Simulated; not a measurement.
# Simulated XPS, UPS and emission spectra of TlClO3, part 2 of 3

Aim: the valence spectrum of TlClO3 from He I to hard X-rays, and which orbitals make each feature.

DFT, PBEsol, plane-wave PAW, default files, scalar-relativistic (the session's first sound run).

So far: The structure; The base run.

## Step 2: The base run (continued)

The intensity has structure finer than the step of the table below, so its rows give means over 1 eV, whole bins alone (the curve runs from -25.4 to 1.39 eV). Peaks (eV: height): Cl K-beta -18.8: 70.4, -6.5: 100.0, -0.2: 15.4; Cl K-beta, E along x -18.8: 105, -6.4: 84.3; Cl K-beta, E along y -18.8: 105, -6.4: 84.3; Cl K-beta, E along z -10.8: 39.1, -6.8: 160, -0.2: 43.4; Cl L2,3 -23.9: 99.2, -10.8: 45.9, -0.2: 12.2.

Shapes are the site's partial DOS without matrix elements, which overweights lines from ligand s bands. Table of intensity by emission energy less the core level's binding energy, zero at the valence-band maximum; means over each step; 7 of 9 lines; values in % of the unpolarised maximum:

```
emission energy less the core level's binding energy (eV)  Cl K-beta  Cl K-beta, E along x  Cl K-beta, E along y  Cl K-beta, E along z  Cl L2,3     O K  O K, E along x
                                                      -24       3.54                 0.508                 0.508                  9.60     39.3    3.94            5.22
                                                      -23       1.35                 0.757                 0.757                  2.53     1.36   0.262           0.342
                                                      -22       1.07                  1.29                  1.29                 0.622    0.180  0.0591          0.0717
                                                      -21       1.96                  2.75                  2.75                 0.379   0.0754  0.0517          0.0600
                                                      -20       6.90                  10.2                  10.2                 0.332   0.0433   0.107           0.126
                                                      -19       47.5                  71.1                  71.1                 0.409   0.0320    2.90            3.52
                                                      -18       15.4                  22.9                  22.9                 0.382   0.0238   0.308           0.368
                                                      -17       2.85                  4.07                  4.07                 0.422   0.0213  0.0646          0.0714
                                                      -16       1.32                  1.72                  1.72                 0.521   0.0221  0.0541          0.0572
                                                      -15      0.912                  1.02                  1.02                 0.687   0.0268  0.0584          0.0606
                                                      -14      0.833                 0.752                 0.752                 0.995   0.0394  0.0710          0.0731
                                                      -13       1.01                 0.657                 0.657                  1.71   0.0775  0.0987           0.101
                                                      -12       2.05                 0.679                 0.679                  4.80    0.307   0.209           0.211
                                                      -11       9.75                 0.876                 0.876                  27.5     20.7    4.42            4.37
                                                      -10       4.77                  1.24                  1.24                  11.8     1.94   0.765           0.784
                                                       -9       4.67                  2.57                  2.57                  8.86    0.321    1.18            1.29
                                                       -8       10.9                  6.19                  6.19                  20.2   0.0670   0.965            1.07
                                                       -7       67.9                  41.9                  41.9                   120    0.634    22.6            25.6
                                                       -6       55.5                  48.8                  48.8                  69.0    0.470    23.9            28.8
                                                       -5       8.08                  6.65                  6.65                  11.0   0.0246    1.39            1.53
                                                       -4       4.18                  3.13                  3.13                  6.30   0.0759    11.6            12.8
                                                       -3       3.22                  2.24                  2.24                  5.19   0.0777    30.2            33.2
                                                       -2       4.45                  3.68                  3.68                  5.98    0.216    41.6            35.5
                                                       -1       7.63                  4.12                  4.12                  14.6    0.890    57.4            50.3
                                                        0       10.8                  1.22                  1.22                  30.1     5.47    42.2            32.2
```

Window up to 14.1 eV. Shell moments, by row:

```
element  shell  occupied states an atom  centre of occupied part (eV)  rms width of occupied part (eV)  centre up to the window's top (eV)  rms width up to the window's top (eV)
     Tl     6s                    1.956                        -2.679                            1.696                              -2.499                                  2.083
     Tl     6p                   0.5968                        -5.757                            6.752                               4.742                                   4.23
     Tl     5d                    9.998                        -8.878                           0.3837                              -8.874                                 0.4435
     Cl     3s                    1.616                        -17.26                            8.186                              -12.81                                  12.02
     Cl     3p                    3.469                        -9.986                            6.316                              -3.469                                  9.427
      O     2s                    1.826                         -15.6                            5.937                              -14.05                                  7.994
      O     2p                    4.788                         -3.33                            4.159                              -1.529                                   5.47
```

Recipe: projected DOS times atomic cross section and asymmetry factor (unpolarised light, 60° from the beam), occupied states only, Fermi edge at 20 K, a Lorentzian width of 0.1 eV growing by 0 eV per eV of binding energy, and a resolution of 0.1 eV. Curves are cut 10 eV under the photon energy, above any shell that the free atom's threshold puts out of reach, or at the lower edge of the window: 25.4 eV at 60 eV, 25.4 eV at 150 eV, 25.4 eV at 1486.7 eV and 25.4 eV at 8047.8 eV. Matrix elements of the solid and inelastic losses aren't modelled, nor non-dipole terms, which matter above 3 keV.

Share of each shell in the spectrum's area (%), by photon energy:

```
shell  60 eV  150 eV  1486.7 eV  8047.8 eV
Tl 6s    0.1     0.5        1.9        6.5
Tl 5d   55.2    13.8       75.5       80.8
Cl 3s    0.9     4.2        4.9        4.9
Cl 3p    1.7     9.8        3.0        0.7
 O 2s    6.4    26.6       12.4        6.1
 O 2p   35.7    45.0        2.0        0.2
```

At this level the gap is 4.19 eV on the path.

## Step 3: With spin–orbit coupling

This step: DFT, PBEsol, plane-wave PAW, default files, with spin-orbit coupling.

Spin–orbit coupling splits and shifts levels of heavy atoms, so the bands are solved again with spinors.

The input, input.yaml:

```yaml
crystal:
  lattice:
    - [3.0581877643, 1.765645529, 2.908599315]
    - [-3.0581877643, 1.765645529, 2.908599315]
    - [0.0, -3.5312910579, 2.908599315]
  atoms:
    - { symbol: Tl, position: [0.999344, 0.999344, 0.999344] }
    - { symbol: Cl, position: [0.511158, 0.511158, 0.511158] }
    - { symbol: O, position: [0.444228, 0.841042, 0.444228] }
    - { symbol: O, position: [0.444228, 0.444228, 0.841042] }
    - { symbol: O, position: [0.841042, 0.444228, 0.444228] }
kpoints:
  mp_grid: { grid: [6, 6, 6] }
  band_path:
    path:
      - [[0.0, 0.0, 0.0], [0.5, 0.5, 0.5], [0.587666, 0.412334, 0.5]]
      - [[0.5, -0.412334, 0.412334], [0.5, 0.0, 0.0], [0.0, 0.0, 0.0], [0.456167, -0.456167, 0.0]]
      - [[0.543833, 0.0, 0.456167], [0.5, 0.0, 0.5], [0.0, 0.0, 0.0]]
    npoints: 12
scf:
  occupations: { method: fermi_dirac, width: 0.02 }
  n_extra_bands: 28
hamiltonian:
  xc: pbesol
  pseudopotentials: { kind: paw_fr }
output:
  forces: true
  stress: true
  dos:
    projected: true
    de: 0.05
    e_range: [-28, 12]
    nscf_kmesh: { grid: [10, 10, 10] }
    method: { smearing: { sigma: 0.08, scheme: gaussian } }
  fatbands: true
magnetization:
  noncollinear: true
  spin_orbit: true
```

Launch:

```
> dft run input.yaml --threads 2 --pin off --max-ram 4096MiB --backend cpu --events-out ev --progress --plain --runs-dir out
```

Numbers of over 12 decimals in the logs are rounded to 6 here.

The log of the run:

```text
[...]
non-collinear run that drives no moment, with spin-orbit: no starting moment large enough to seed its density (crystal.atoms[].spin), no starting occupations that ask for one, no magnetisation constraint and no magnetic field, so the semilocal B_xc is pinned to zero
Crystal: 5 atoms, lattice volume = 94.233 Å³
Basis set: ecut = 420 eV, 1857 PW (Γ), exchange–correlation on 64×64×64 points (8 copies of the dense FFT grid, shifted against one another)
Bands: 66, of which v1, the nominal top of the filled ones, is band 38 counted from 1 (37 counted from 0)
Symmetry: 6 space group operations + 6 with time reversal
[...]
k-points: 32 of 216 (time reversal used)
Projection manifold: j_resolved (fully-relativistic pseudo-atomic orbitals)
[...]
SCF iter   1: F=—  HF=-14074.197248 eV  |F-HF|=—  |Δ(HF+E_count)|=         —  Δρ=9.98e-2  dr2=1.82e1  dr2_m=0.00e0 (ungated)  ethr=3.10e-3  |M|=0.00e0 ∫|m|=0.00e0 μB  |m|>n=0.0e0 m-floor=0.0e0 τ_xc=0.0e0  β_m=0.30  ⟨swp⟩=6.1  Hψ=10032  notcnv=0  defer=498
[...]
spin=Noncollinear: Resta preconditioning applied to the charge; magnetization (m_x, m_y, m_z) channels mix plain (no charge-response kernel on spin).
SCF iter   2: F=—  HF=-14069.635215 eV  |F-HF|=—  |Δ(HF+E_count)|=    4.56e0  Δρ=5.64e-2  dr2=5.08e0  dr2_m=0.00e0 (ungated)  ethr=3.10e-3  |M|=0.00e0 ∫|m|=0.00e0 μB  |m|>n=0.0e0 m-floor=0.0e0 τ_xc=0.0e0  β_m=0.46  ⟨swp⟩=3.0  Hψ=3918  notcnv=0  defer=702
[...]
SCF iter   9: F=-14067.818425 eV  HF=-14067.818425 eV  |F-HF|=1.26e-8  |Δ(HF+E_count)|=   1.18e-6  Δρ=6.87e-6  dr2=5.51e-8  dr2_m=0.00e0 (ungated)  ethr=2.63e-10  |M|=0.00e0 ∫|m|=0.00e0 μB  |m|>n=0.0e0 m-floor=0.0e0 τ_xc=0.0e0  ⟨swp⟩=15.2  Hψ=14304  notcnv=0
SCF 1 converged in 9 iterations: F = -14067.818425 eV  dr2 = 5.51e-8
[...]
NSCF: frozen V_eff on 87 k-points
[...]
SCF converged after 9 iterations
Magnetization: |M| = 0.0000 μB,  M = (+0.0000, +0.0000, +0.0000) μB
Absolute magnetization: 0.0000 μB (∫|m|)
  site 0: m = (+0.0000, +0.0000, +0.0000) μB, |m| = 0.0000 μB  (R = 1.24 Å)
  site 1: m = (+0.0000, +0.0000, +0.0000) μB, |m| = 0.0000 μB  (R = 0.62 Å)
  site 2: m = (+0.0000, +0.0000, +0.0000) μB, |m| = 0.0000 μB  (R = 0.62 Å)
  site 3: m = (+0.0000, +0.0000, +0.0000) μB, |m| = 0.0000 μB  (R = 0.62 Å)
  site 4: m = (+0.0000, +0.0000, +0.0000) μB, |m| = 0.0000 μB  (R = 0.62 Å)
Free energy (F): -14067.818425 eV
[...]
Internal energy: -14067.818425 eV  (E = F + TS)
E sigma→0 (E₀):  -14067.818425 eV
Fermi energy:    4.879595 eV
[...]
--- Forces (eV/Å), atoms counted from 1 ---
  atom   1  Tl     0.00000000     0.00000000     0.06988616
  atom   2  Cl     0.00000000     0.00000000     0.16009343
  atom   3  O      0.15200801    -0.08776187    -0.07658962
  atom   4  O      0.00000000     0.17552374    -0.07658962
  atom   5  O     -0.15200801    -0.08776187    -0.07658962
  max |Σ_I F_I| component: 2.11e-4 eV/Å
--- Stress (GPa, compression-positive) ---
       -2.458934       0.000000      -0.000000
       -0.000000      -2.458934       0.000000
       -0.000000       0.000000      -1.380330
  P = ⅓ Tr σ = -2.0994 GPa (-20.994 kbar)
--- Band table (eV; the first three rows and the last of 32) ---
  k-point 0: bands = [... 34 lower, 2.4256, 2.4256, 2.4497, 2.4497, 7.9190, 7.9190, 9.0750, 9.0750, ... 24 higher]
  k-point 1: bands = [... 34 lower, 2.4390, 2.4399, 2.4662, 2.4685, 7.7718, 7.7970, 8.9096, 9.0065, ... 24 higher]
  k-point 2: bands = [... 34 lower, 2.4178, 2.4186, 2.5943, 2.5970, 7.2082, 7.2205, 8.8205, 8.9315, ... 24 higher]
  k-point 31: bands = [... 34 lower, 2.6547, 2.6547, 2.9171, 2.9171, 6.8076, 6.8076, 7.5420, 7.5420, ... 24 higher]
```

Run time: 5.5 min. Hardware: 2 threads of Arm Neoverse N1, shared host; peak memory 0.92 GiB; 11 min of CPU time.

Numbers from this step:

```
free energy                  : -14067.8184 eV
Fermi energy                 : 4.880 eV
pressure                     : -2.099 GPa
gap on the k-mesh            : 3.891 eV
gap on the path              : 3.876 eV
least direct gap on the path : 3.885 eV
valence top on path          : 0.0098 eV
```

The electronic bands at the labelled points (eV, zero at the valence-band maximum; v1 is the highest filled band, c1 the lowest empty one):

```
     point     v4     v3     v2     v1    c1    c2    c3    c4
         Γ  -0.49  -0.49  -0.47  -0.47  5.00  5.00  6.16  6.16
   halfway  -0.37  -0.37  -0.13  -0.13  4.25  4.25  5.25  5.25
         T  -0.26  -0.26   0.00   0.00  3.89  3.89  4.62  4.62
   halfway  -0.27  -0.27  -0.01   0.00  3.90  3.95  4.64  4.68
        H2  -0.30  -0.30  -0.02  -0.01  3.97  4.07  4.71  4.80
jump to H0  -0.30  -0.30  -0.02  -0.01  3.97  4.07  4.71  4.80
   halfway  -0.49  -0.49  -0.25  -0.23  4.45  4.53  5.40  5.51
         L  -0.51  -0.51  -0.21  -0.21  3.94  3.94  5.83  5.83
   halfway  -0.49  -0.49  -0.40  -0.39  4.61  4.63  5.92  6.03
         Γ  -0.49  -0.49  -0.47  -0.47  5.00  5.00  6.16  6.16
   halfway  -0.51  -0.51  -0.37  -0.36  4.62  4.72  5.69  5.70
        S0  -0.46  -0.46  -0.19  -0.19  4.44  4.48  5.33  5.35
jump to S2  -0.46  -0.46  -0.19  -0.19  4.44  4.48  5.33  5.35
   halfway  -0.46  -0.45  -0.18  -0.18  4.45  4.46  5.34  5.34
         F  -0.45  -0.45  -0.18  -0.18  4.45  4.45  5.34  5.34
   halfway  -0.46  -0.46  -0.27  -0.27  4.54  4.58  5.66  5.67
         Γ  -0.49  -0.49  -0.47  -0.47  5.00  5.00  6.16  6.16
```

Of the projections kept (Tl s, Tl p, Tl d, Cl s, Cl p, O s, O p, not projected), the largest for each band there; the rest of the weight can lie on other orbitals:

```
point        v4        v3        v2        v1         c1         c2         c3         c4
    Γ  O p 0.76  O p 0.76  O p 0.99  O p 0.99  Tl p 0.81  Tl p 0.81  Tl p 0.52  Tl p 0.52
    T  O p 1.00  O p 1.00  O p 0.62  O p 0.62  Tl p 0.70  Tl p 0.70  Tl p 0.42  Tl p 0.42
   H2  O p 0.99  O p 0.99  O p 0.64  O p 0.65  Tl p 0.72  Tl p 0.70  Tl p 0.45  Tl p 0.38
   H0  O p 0.99  O p 0.99  O p 0.64  O p 0.65  Tl p 0.72  Tl p 0.70  Tl p 0.45  Tl p 0.38
    L  O p 0.99  O p 0.99  O p 0.68  O p 0.68  Tl p 0.80  Tl p 0.80  Cl p 0.39  Cl p 0.39
    Γ  O p 0.76  O p 0.76  O p 0.99  O p 0.99  Tl p 0.81  Tl p 0.81  Tl p 0.52  Tl p 0.52
```

Side by side:

```
                         quantity  this run  base run  difference
             gap on the path (eV)    3.8761    4.1856      -0.309
least direct gap on the path (eV)    3.8849    4.2866      -0.402
           gap on the k-mesh (eV)    3.8906    4.1942      -0.304
```

One result that differs is the least direct gap on the path, 3.88 eV against 4.29 eV.

(Continued in part 3 of 3.)

[Logs are printed without paths, hosts, clocks, repeated set-up lines and the standing remarks that a program may print on its own settings, such as how far it seeks lower states.]

[Hosts, paths, dates, database ids (printed as entryN), source tags and the programs' standing remarks are cut or masked in the printed files.]

[Maps of the electrostatic potential energy from the program leave out the sawtooth potential of an applied field or a dipole correction, so their vacuum need not be flat; work functions include it.]

[Peak lists hold at most the 14 tallest peaks of each spectrum; further lines can be left out.]
